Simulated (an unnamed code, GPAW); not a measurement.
# LiTaO2 (model structure): what the settings do to the optical spectrum

How far do the settings move the optical read-outs of LiTaO2 (model structure)? The structure is a model built here, which may or may not match a known phase. It was built so: All V replaced by Ta in the R-3m structure of LiVO2. The cell is first relaxed with the unnamed code.

Calculated with GPAW 26.7.0; DFT, LDA, plane-wave PAW (GPAW data sets), scalar-relativistic, RPA, optical limit.

## Step 1: The starting structure

It takes space group R-3m (No. 166, trigonal). The conventional cell has a = 2.942 Å, b = 2.942 Å, c = 15.321 Å, α = 90.00°, β = 90.00°, γ = 120.00°. Nearest to Ta lie 6 O at 2.05 Å. O has 3 Ta at 2.05 Å and 3 Li at 2.20 Å nearest. Li has 6 O at 2.20 Å nearest. All V replaced by Ta in the R-3m structure of LiVO2. Farther neighbours and most contacts between anions are not listed.

## Step 2: Relaxation

The structure was built or cut out here, so it is relaxed before any spectrum is computed.

This step: DFT, LDA, plane-wave PAW, default files, scalar-relativistic, relaxation (unnamed code).

input.yaml reads:

```yaml
crystal:
  lattice:
    - [1.4712053114, 0.8494007809, 5.1068984803]
    - [-1.4712053114, 0.8494007809, 5.1068984803]
    - [0.0, -1.6988015668, 5.1068984794]
  atoms:
    - { symbol: Ta, position: [0.5, 0.5, 0.5] }
    - { symbol: O, position: [0.7582, 0.7582, 0.7582] }
    - { symbol: O, position: [0.2418, 0.2418, 0.2418] }
    - { symbol: Li, position: [0.0, 0.0, 0.0] }
kpoints:
  mp_grid: { grid: [9, 9, 9] }
scf:
  occupations: { method: fermi_dirac, width: 0.05 }
hamiltonian:
  xc: lda
output:
  forces: true
  stress: true
relax:
  f_tol: 0.02
  max_steps: 50
  cell: {}
```

Launch:

```
dft run input.yaml --threads 1 --pin off --max-ram 4096MiB --backend cpu --events-out ev --progress --plain --runs-dir out
```

Numbers of over 12 decimals in the logs are rounded to 6 here.

What it wrote:

```text
[...]
cell:  # Å, volume = 36.2120 Å³
    - [1.408219, 0.813035, 5.271343]
    - [-1.408219, 0.813035, 5.271343]
    - [0, -1.626071, 5.271343]
  atoms:
    - { symbol: Ta, position: [0.500000, 0.500000, 0.500000] }
    - { symbol: O, position: [0.745596, 0.745596, 0.745596] }
    - { symbol: O, position: [0.254404, 0.254404, 0.254404] }
    - { symbol: Li, position: [6.957296858919243e-19, 6.957296858919243e-19, 6.957296823929468e-19] }
[key lines of the parts left out:]
SCF converged after 5 iterations
Free energy (F): -10998.992266 eV
Fermi energy:    14.451160 eV
P = ⅓ Tr σ = -0.0005 GPa (-0.005 kbar)
```

Elapsed: 15 s, on 1 thread of Intel Xeon 6975P-C (Granite Rapids), shared host; peak memory 0.42 GiB.

Step by step:

| step | energy less that of the first step (eV) | largest force component (eV/Å) | pressure (GPa) | volume (Å³) |
| --- | --- | --- | --- | --- |
| 1 | 0.0000 | 3.4840 | 13.08 | 38.29 |
| 2 | -0.7423 | 0.6917 | -3.42 | 37.69 |
| 3 | -0.5996 | 1.2334 | 5.72 | 34.86 |
| 4 | -0.8039 | 0.1515 | -0.17 | 36.38 |
| 5 | -0.8067 | 0.0189 | 0.04 | 36.21 |
| 6 | -0.8066 | 0.0004 | -0.01 | 36.24 |
| 7* | -0.8013 | 0.0014 | -0.25 | 36.24 |
| 8 | -0.8016 | 0.0057 | -0.06 | 36.22 |
| 9 | -0.8016 | 0.0002 | 0.00 | 36.21 |
| 10* | -0.8015 | 0.0001 | 0.00 | 36.21 |

Relaxation steps marked * repeat the geometry before them on a plane-wave basis chosen anew for their cell, so energy and pressure can jump there. Relaxation step 3 was tried and not accepted.

Forces are held to the 12 operations that the run works with; a distortion that breaks them can't arise in this run.

| conventional cell, symmetrised | before | after | change |
| --- | --- | --- | --- |
| a (Å) | 2.942 | 2.816 | -4.3 % |
| b (Å) | 2.942 | 2.816 | -4.3 % |
| c (Å) | 15.321 | 15.814 | +3.2 % |
| volume (Å³/atom) | 9.57 | 9.05 | -5.4 % |

The atoms that moved most (Å, as changes of fractional coordinates times the final cell):

| atom | dx | dy | dz | length |
| --- | --- | --- | --- | --- |
| O3 | 0.000 | 0.000 | 0.199 | 0.199 |
| O2 | 0.000 | 0.000 | -0.199 | 0.199 |

The relaxed structure:

```xyz
4
Lattice="1.4082 0.8130 5.2713 -1.4082 0.8130 5.2713 0.0000 -1.6261 5.2713" Properties=species:S:1:pos:R:3 pbc="T T T"
Ta    0.0000    0.0000    7.9070
O     0.0000    0.0000   11.7909
O     0.0000    0.0000    4.0232
Li    0.0000    0.0000    0.0000
```

The relaxation ends with a largest force component of 9.4e-5 eV/Å and a pressure of 0.00 GPa.

## Step 3: Ground state

The self-consistent density comes first; it also tells whether there is a gap, which decides the occupations and the need for a Drude term.

This step: DFT, LDA, plane-wave PAW (GPAW data sets), scalar-relativistic, ground state (GPAW 26.7.0).

gs.py reads:

```python
from ase import Atoms
from ase.dft.bandgap import bandgap
from gpaw import GPAW, PW, FermiDirac

atoms = Atoms(['Ta', 'O', 'O', 'Li'],
              cell=[[1.408218600197, 0.813035386029, 5.271343371289],
                    [-1.408218600197, 0.813035386029, 5.271343371289],
                    [0.000000000000, -1.626070777676, 5.271343370422]],
              scaled_positions=[[0.500000000000, 0.500000000000, 0.500000000000],
                                [0.745595575700, 0.745595575700, 0.745595575700],
                                [0.254404424300, 0.254404424300, 0.254404424300],
                                [0.000000000000, 0.000000000000, 0.000000000000]],
              pbc=[True, True, True])
atoms.calc = GPAW(mode=PW(500), xc='LDA', kpts={'size': (9, 9, 9), 'gamma': True},
                  occupations=FermiDirac(0.05), maxiter=150, txt='gs.txt')
print('energy (eV)', atoms.get_potential_energy())
print('Fermi level (eV)', atoms.calc.get_fermi_level())
print('valence electrons', atoms.calc.get_number_of_electrons())
print('gap (eV)', bandgap(atoms.calc, output=None)[0])
print('direct gap (eV)', bandgap(atoms.calc, direct=True, output=None)[0])
atoms.calc.write('gs.gpw')
```

Launch:

```
OMP_NUM_THREADS=1 python gs.py
```

What it wrote:

```text
__  _  _
 | _ |_)|_||  |
 |__||  | ||/\| - 26.7.0

Versions:
  Python: 3.12.14
  ASE:    3.29.0
  Numpy:  2.5.5
  Scipy:  1.18.1
  Libxc:  7.0.0

Input parameters:
  mode=PW(ecut=500.0),
  kpts=MonkhorstPack(size=(9, 9, 9), gamma=True),
  maxiter=150,
  occupations=Occupations(name='fermi-dirac', width=0.05, fixmagmom=False),
  xc=XC(name='LDA')

Diagonalizing LCAO Hamiltonian
Converting LCAO to pw mode

       O

[...]
| band index |      eig [eV] | occ [0-2] |
|          0 |       -58.515 |     2.000 |
|        ... |               |           |
|          5 |        -9.132 |     2.000 |
|          6 |         1.207 |     2.000 |
[...]
|         18 |        16.160 |     0.000 |
|         19 |        21.172 |     0.000 |

No gap
No difference between direct/indirect transitions

--- standard output ---
energy (eV) -33.275518
Fermi level (eV) 9.998967
valence electrons 26.0
gap (eV) 0.0
direct gap (eV) 0.0
[key lines of the parts left out:]
Converged in 9 steps
Free energy:     -33.278482
dipole moment: (0.000000, 0.000000, -9.092110)  # |e|*Ang
```

Numbers from this step:

| Property | Result |
| --- | --- |
| energy | -33.28 eV |
| Fermi energy | 9.999 eV |
| electrons | 26 |

There are states at the Fermi level within the smearing, so the occupations stay smeared and the carriers get a Drude term.

## Step 4: Bands for the response

At the fixed density, many empty bands are solved on the mesh of the response, since the spectrum sums over them.

This step: DFT, LDA, plane-wave PAW (GPAW data sets), scalar-relativistic, bands at fixed density (GPAW 26.7.0).

nscf.py reads:

```python
from ase.dft.bandgap import bandgap
from gpaw import GPAW, FermiDirac

calc = GPAW('gs.gpw').fixed_density(kpts={'size': (14, 14, 14), 'gamma': True}, nbands=39, convergence={'bands': 33},
                                    occupations=FermiDirac(0.05), txt='nscf.txt')
print('gap (eV)', bandgap(calc, output=None)[0])
print('direct gap (eV)', bandgap(calc, direct=True, output=None)[0])
print('top band over the Fermi level (eV)', min(calc.get_eigenvalues(kpt=k)[32] for k in range(len(calc.get_ibz_k_points()))) - calc.get_fermi_level())
calc.write('full.gpw', mode='all')
```

Launch:

```
OMP_NUM_THREADS=1 python nscf.py
```

What it wrote:

```text
Diagonalizing LCAO Hamiltonian
Converting LCAO to pw mode
convergence criteria:
- Maximum integral of absolute [eigenst]ate change: 4e-08 eV^2 / valence electron
maximum number of iterations: 150

SCF iterations
|iter     |      energy | eigst |  dens |
|iter:   1||             | +2.94 |       |
|iter:   2||             | +1.30 |       |
|iter:   3||             | +0.37 |       |
[...]
|iter:  11||             | -5.96 |       |
|iter:  12||             | -6.81 |       |
|iter:  13||             | -7.45c|       |
SCF steps: 13
  __  _  _
 | _ |_)|_||  |
 |__||  | ||/\| - 26.7.0

Versions:
  Python: 3.12.14
  ASE:    3.29.0
  Numpy:  2.5.5
  Scipy:  1.18.1
  Libxc:  7.0.0

Input parameters:
  mode=PW(ecut=500.0),
  convergence={'bands': 33},
  gpts=array([30, 30, 30]),
  kpts=MonkhorstPack(size=(14, 14, 14), gamma=True),
  maxiter=150,
  nbands=39,
  occupations=Occupations(name='fermi-dirac', width=0.05, fixmagmom=False),
  parallel={},
  xc=XC(name='LDA')

--- standard output ---
gap (eV) 0.0
direct gap (eV) 0.0
top band over the Fermi level (eV) 26.672666
```

## Step 5: Dielectric function, RPA

Local fields let the induced charge screen the field inside the cell, which as a rule lowers ε, most along directions where the density is uneven.

This step: DFT, LDA, plane-wave PAW (GPAW data sets), scalar-relativistic, RPA, optical limit (GPAW 26.7.0).

df.py reads:

```python
from gpaw.response.df import DielectricFunction

df = DielectricFunction('full.gpw', frequencies={'type': 'nonlinear', 'domega0': 0.03, 'omega2': 8},
                        ecut=80,
                        eta=0.15,
                        nbands=33,
                        rate=0.2,
                        txt='df.txt')
for direction in ['x', 'z']:
    df.get_dielectric_function(xc='RPA', direction=direction, filename=f'df_{direction}.csv')
```

Launch:

```
OMP_NUM_THREADS=1 python df.py
```

What it wrote:

```text
Using integrator: PointIntegrator
NonLinearFrequencyDescriptor(from 0.000 to 100.485 eV, 541 points)
Nonperiodic BCs:  [False False False]
Using integrator: PointIntegrator
NonLinearFrequencyDescriptor(from 0.000 to 100.485 eV, 541 points)
Nonperiodic BCs:  [False False False]
Using integrator: PointIntegrator

Calculating chi0 body with:
    Ground state adapter containing:
    Number of spins: 1
    Number of kpoints: 2744
    Number of irreducible kpoints: 288
    Number of completely occupied states: 12
    Number of partially occupied states: 14

[...]
Integral kind: spectral function wings

Calculating drude chi0 with:
    Number of frequency points:541
    Plasma frequency decay rate: 0.2 eV

    Ground state adapter containing:
    Number of spins: 1
    Number of kpoints: 2744
    Number of irreducible kpoints: 288
    Number of completely occupied states: 12
    Number of partially occupied states: 14

Symmetries of q_c:
    Direct symmetries (Uq -> q): 12
    Indirect symmetries (TUq -> q): 0
In total 12 allowed symmetries.

288 groups of equivalent kpoints. 89.504373% reduction.

Integral kind: intraband
Plasma frequency:
[[2.66-0.j 0.  -0.j 0.  -0.j]
 [0.  -0.j 2.66-0.j 0.  -0.j]
 [0.  +0.j 0.  -0.j 0.44+0.j]]
```

The Im ε has structure finer than the step of the table below, so its rows give means over 0.5 eV, whole bins alone (the curve runs from 0.619 to 15.0 eV). Peaks (eV: height): E ∥ x 8.70: 7.05; E ∥ z 10.66: 5.54, 13.17: 5.36.

Sum at mesh points, not converged in k. Im ε against photon energy; means over each step:

| photon energy (eV) | E ∥ x | E ∥ z |
| --- | --- | --- |
| 1.0 | 29.2 | 1.55 |
| 1.5 | 11.6 | 0.528 |
| 2.0 | 3.38 | 0.217 |
| 2.5 | 2.12 | 0.152 |
| 3.0 | 1.21 | 0.113 |
| 3.5 | 0.942 | 0.136 |
| 4.0 | 1.73 | 0.418 |
| 4.5 | 1.89 | 0.938 |
| 5.0 | 1.52 | 0.825 |
| 5.5 | 1.50 | 0.803 |
| 6.0 | 1.69 | 0.740 |
| 6.5 | 2.15 | 0.762 |
| 7.0 | 3.31 | 0.908 |
| 7.5 | 4.24 | 0.929 |
| 8.0 | 5.76 | 1.13 |
| 8.5 | 6.76 | 1.45 |
| 9.0 | 6.85 | 2.05 |
| 9.5 | 6.67 | 2.96 |
| 10.0 | 5.90 | 3.90 |
| 10.5 | 4.93 | 5.15 |
| 11.0 | 3.27 | 5.26 |
| 11.5 | 2.28 | 5.02 |
| 12.0 | 1.78 | 4.55 |
| 12.5 | 1.75 | 4.45 |
| 13.0 | 1.43 | 5.18 |
| 13.5 | 1.11 | 4.79 |
| 14.0 | 1.11 | 3.11 |
| 14.5 | 1.17 | 2.43 |

## Step 6: Broadening, 0.5 eV

The broadening is typed; it stands in for lifetimes and for the finite mesh, and it sets peak heights.

df.py reads:

```python
from gpaw.response.df import DielectricFunction

df = DielectricFunction('full.gpw', frequencies={'type': 'nonlinear', 'domega0': 0.03, 'omega2': 8},
                        ecut=80,
                        eta=0.5,
                        nbands=33,
                        rate=0.2,
                        txt='df.txt')
for direction in ['x']:
    df.get_dielectric_function(xc='RPA', direction=direction, filename=f'df_{direction}.csv')
```

Launch:

```
OMP_NUM_THREADS=1 python df.py
```

What it wrote:

```text
Using integrator: PointIntegrator
NonLinearFrequencyDescriptor(from 0.000 to 100.485 eV, 541 points)
Nonperiodic BCs:  [False False False]
Using integrator: PointIntegrator
NonLinearFrequencyDescriptor(from 0.000 to 100.485 eV, 541 points)
Nonperiodic BCs:  [False False False]
Using integrator: PointIntegrator

Calculating chi0 body with:
    Ground state adapter containing:
    Number of spins: 1
    Number of kpoints: 2744
    Number of irreducible kpoints: 288
    Number of completely occupied states: 12
    Number of partially occupied states: 14

[...]
Integral kind: spectral function wings

Calculating drude chi0 with:
    Number of frequency points:541
    Plasma frequency decay rate: 0.2 eV

    Ground state adapter containing:
    Number of spins: 1
    Number of kpoints: 2744
    Number of irreducible kpoints: 288
    Number of completely occupied states: 12
    Number of partially occupied states: 14

Symmetries of q_c:
    Direct symmetries (Uq -> q): 12
    Indirect symmetries (TUq -> q): 0
In total 12 allowed symmetries.

288 groups of equivalent kpoints. 89.504373% reduction.

Integral kind: intraband
Plasma frequency:
[[2.66-0.j 0.  -0.j 0.  -0.j]
 [0.  -0.j 2.66-0.j 0.  -0.j]
 [0.  +0.j 0.  -0.j 0.44+0.j]]
```

The runs together. Table of Im ε by photon energy; read off at these points:

| photon energy (eV) | base run | broadening, 0.5 eV |
| --- | --- | --- |
| 1.00 | 26.0 | 26.3 |
| 1.50 | 12.7 | 12.5 |
| 2.00 | 3.14 | 5.89 |
| 2.50 | 2.28 | 3.35 |
| 3.00 | 1.20 | 2.20 |
| 3.50 | 0.843 | 1.76 |
| 4.00 | 1.92 | 1.88 |
| 4.50 | 1.90 | 1.94 |
| 5.00 | 1.49 | 1.82 |
| 5.50 | 1.50 | 1.83 |
| 6.00 | 1.68 | 2.04 |
| 6.50 | 2.12 | 2.51 |
| 7.00 | 3.41 | 3.28 |
| 7.50 | 4.07 | 4.13 |
| 8.00 | 5.86 | 5.12 |
| 8.50 | 6.81 | 5.81 |
| 8.70 | 7.05 | 5.94 |
| 9.00 | 6.71 | 5.99 |
| 9.50 | 6.67 | 5.81 |
| 10.00 | 5.81 | 5.26 |
| 10.50 | 5.00 | 4.43 |
| 11.00 | 3.25 | 3.37 |
| 11.50 | 2.29 | 2.56 |
| 12.00 | 1.73 | 2.08 |
| 12.50 | 1.75 | 1.84 |
| 13.00 | 1.45 | 1.58 |
| 13.50 | 1.10 | 1.36 |
| 14.00 | 1.10 | 1.30 |
| 14.50 | 1.13 | 1.33 |

The Im ε (base run) has a distinct peak at 8.70 eV. 

## Step 7: Carrier damping, 0.01 eV

The Drude term's damping is changed.

Edit df.py of step 6 so:

```diff
@@ -4,5 +4,5 @@
                         ecut=80,
-                        eta=0.5,
+                        eta=0.15,
                         nbands=33,
-                        rate=0.2,
+                        rate=0.01,
                         txt='df.txt')
```

Launch:

```
OMP_NUM_THREADS=1 python df.py
```

What it wrote:

```text
Using integrator: PointIntegrator
NonLinearFrequencyDescriptor(from 0.000 to 100.485 eV, 541 points)
Nonperiodic BCs:  [False False False]
Using integrator: PointIntegrator
NonLinearFrequencyDescriptor(from 0.000 to 100.485 eV, 541 points)
Nonperiodic BCs:  [False False False]
Using integrator: PointIntegrator

Calculating chi0 body with:
    Ground state adapter containing:
    Number of spins: 1
    Number of kpoints: 2744
    Number of irreducible kpoints: 288
    Number of completely occupied states: 12
    Number of partially occupied states: 14

[...]
Integral kind: spectral function wings

Calculating drude chi0 with:
    Number of frequency points:541
    Plasma frequency decay rate: 0.01 eV

    Ground state adapter containing:
    Number of spins: 1
    Number of kpoints: 2744
    Number of irreducible kpoints: 288
    Number of completely occupied states: 12
    Number of partially occupied states: 14

Symmetries of q_c:
    Direct symmetries (Uq -> q): 12
    Indirect symmetries (TUq -> q): 0
In total 12 allowed symmetries.

288 groups of equivalent kpoints. 89.504373% reduction.

Integral kind: intraband
Plasma frequency:
[[2.66-0.j 0.  +0.j 0.  +0.j]
 [0.  +0.j 2.66-0.j 0.  -0.j]
 [0.  +0.j 0.  -0.j 0.44+0.j]]
```

The runs together. Im ε against photon energy; read off at these points:

| photon energy (eV) | base run | carrier damping, 0.01 eV |
| --- | --- | --- |
| 1.00 | 26.0 | 23.5 |
| 1.50 | 12.7 | 12.0 |
| 2.00 | 3.14 | 2.81 |
| 2.50 | 2.28 | 2.11 |
| 3.00 | 1.20 | 1.10 |
| 3.50 | 0.843 | 0.781 |
| 4.00 | 1.92 | 1.88 |
| 4.50 | 1.90 | 1.87 |
| 5.00 | 1.49 | 1.47 |
| 5.50 | 1.50 | 1.49 |
| 6.00 | 1.68 | 1.66 |
| 6.50 | 2.12 | 2.11 |
| 7.00 | 3.41 | 3.41 |
| 7.50 | 4.07 | 4.06 |
| 8.00 | 5.86 | 5.86 |
| 8.50 | 6.81 | 6.81 |
| 8.70 | 7.05 | 7.04 |
| 9.00 | 6.71 | 6.71 |
| 9.50 | 6.67 | 6.66 |
| 10.00 | 5.81 | 5.81 |
| 10.50 | 5.00 | 4.99 |
| 11.00 | 3.25 | 3.25 |
| 11.50 | 2.29 | 2.28 |
| 12.00 | 1.73 | 1.73 |
| 12.50 | 1.75 | 1.74 |
| 13.00 | 1.45 | 1.44 |
| 13.50 | 1.10 | 1.10 |
| 14.00 | 1.10 | 1.10 |
| 14.50 | 1.13 | 1.13 |

The Im ε (base run) has a distinct peak at 8.70 eV. 

## Step 8: ALDA kernel

ALDA on top of RPA lets exchange and correlation respond too.

This step: DFT, LDA, plane-wave PAW (GPAW data sets), scalar-relativistic, linear-response TDDFT with the ALDA kernel, optical limit (GPAW 26.7.0).

df.py reads:

```python
from gpaw.response.df import DielectricFunction

df = DielectricFunction('full.gpw', frequencies={'type': 'nonlinear', 'domega0': 0.03, 'omega2': 8},
                        ecut=80,
                        eta=0.15,
                        nbands=33,
                        rate=0.2,
                        txt='df.txt')
for direction in ['x']:
    df.get_dielectric_function(xc='ALDA', direction=direction, filename=f'df_{direction}.csv')
```

Launch:

```
OMP_NUM_THREADS=1 python df.py
```

What it wrote:

```text
Using integrator: PointIntegrator
NonLinearFrequencyDescriptor(from 0.000 to 100.485 eV, 541 points)
Nonperiodic BCs:  [False False False]
Using integrator: PointIntegrator
NonLinearFrequencyDescriptor(from 0.000 to 100.485 eV, 541 points)
Nonperiodic BCs:  [False False False]
Using integrator: PointIntegrator

Calculating chi0 body with:
    Ground state adapter containing:
    Number of spins: 1
    Number of kpoints: 2744
    Number of irreducible kpoints: 288
    Number of completely occupied states: 12
    Number of partially occupied states: 14

[...]
Integral kind: spectral function wings

Calculating drude chi0 with:
    Number of frequency points:541
    Plasma frequency decay rate: 0.2 eV

    Ground state adapter containing:
    Number of spins: 1
    Number of kpoints: 2744
    Number of irreducible kpoints: 288
    Number of completely occupied states: 12
    Number of partially occupied states: 14

Symmetries of q_c:
    Direct symmetries (Uq -> q): 12
    Indirect symmetries (TUq -> q): 0
In total 12 allowed symmetries.

288 groups of equivalent kpoints. 89.504373% reduction.

Integral kind: intraband
Plasma frequency:
[[2.66-0.j 0.  -0.j 0.  -0.j]
 [0.  -0.j 2.66-0.j 0.  -0.j]
 [0.  +0.j 0.  -0.j 0.44+0.j]]
```

The runs together. The Im ε by photon energy; read off at these points:

| photon energy (eV) | base run | ALDA kernel |
| --- | --- | --- |
| 1.00 | 26.0 | 26.0 |
| 1.50 | 12.7 | 12.7 |
| 2.00 | 3.14 | 3.14 |
| 2.50 | 2.28 | 2.27 |
| 3.00 | 1.20 | 1.19 |
| 3.50 | 0.843 | 0.843 |
| 4.00 | 1.92 | 1.97 |
| 4.50 | 1.90 | 1.92 |
| 5.00 | 1.49 | 1.51 |
| 5.50 | 1.50 | 1.52 |
| 6.00 | 1.68 | 1.70 |
| 6.50 | 2.12 | 2.15 |
| 7.00 | 3.41 | 3.46 |
| 7.50 | 4.07 | 4.12 |
| 8.00 | 5.86 | 5.98 |
| 8.50 | 6.81 | 6.93 |
| 8.70 | 7.05 | 7.13 |
| 9.00 | 6.71 | 6.79 |
| 9.50 | 6.67 | 6.73 |
| 10.00 | 5.81 | 5.86 |
| 10.50 | 5.00 | 5.02 |
| 11.00 | 3.25 | 3.25 |
| 11.50 | 2.29 | 2.29 |
| 12.00 | 1.73 | 1.75 |
| 12.50 | 1.75 | 1.75 |
| 13.00 | 1.45 | 1.44 |
| 13.50 | 1.10 | 1.10 |
| 14.00 | 1.10 | 1.11 |
| 14.50 | 1.13 | 1.16 |

The Im ε (base run) has a distinct peak at 8.70 eV. 

## Step 9: Results

What this shows: The carriers' damping of 0.2 eV is typed, not computed; it shapes the response at the lowest energies. The run has no spin polarisation; magnetic order or correlation, untested here, could change the spectrum. Spin-orbit coupling is left out although heavy atoms are present. In this version of GPAW the matrix elements of the optical limit are incomplete, which can lower ε − 1 by up to a tenth where first-row anions or d states rule, and shift it by more in d metals. GPAW's carrier term has the form −ωp²/(ω + i·rate)², which damps like twice the rate and fails at low energy, so the curves leave the lowest energies out. In the base run the sum runs over mesh points 0.19 Å⁻¹ apart with no interpolation, so peaks are partly noise of the mesh, and the Drude plasma energy, a sum over the Fermi surface, isn't converged.

[Machine, clock and banner lines and Python warnings are left out of the logs.]

[Logs are printed without paths, hosts, clocks, repeated set-up lines and the standing remarks that a program may print on its own settings, such as how far it seeks lower states.]

[Hosts, paths, dates, database ids (printed as entryN), source tags and the programs' standing remarks are cut or masked in the printed files.]
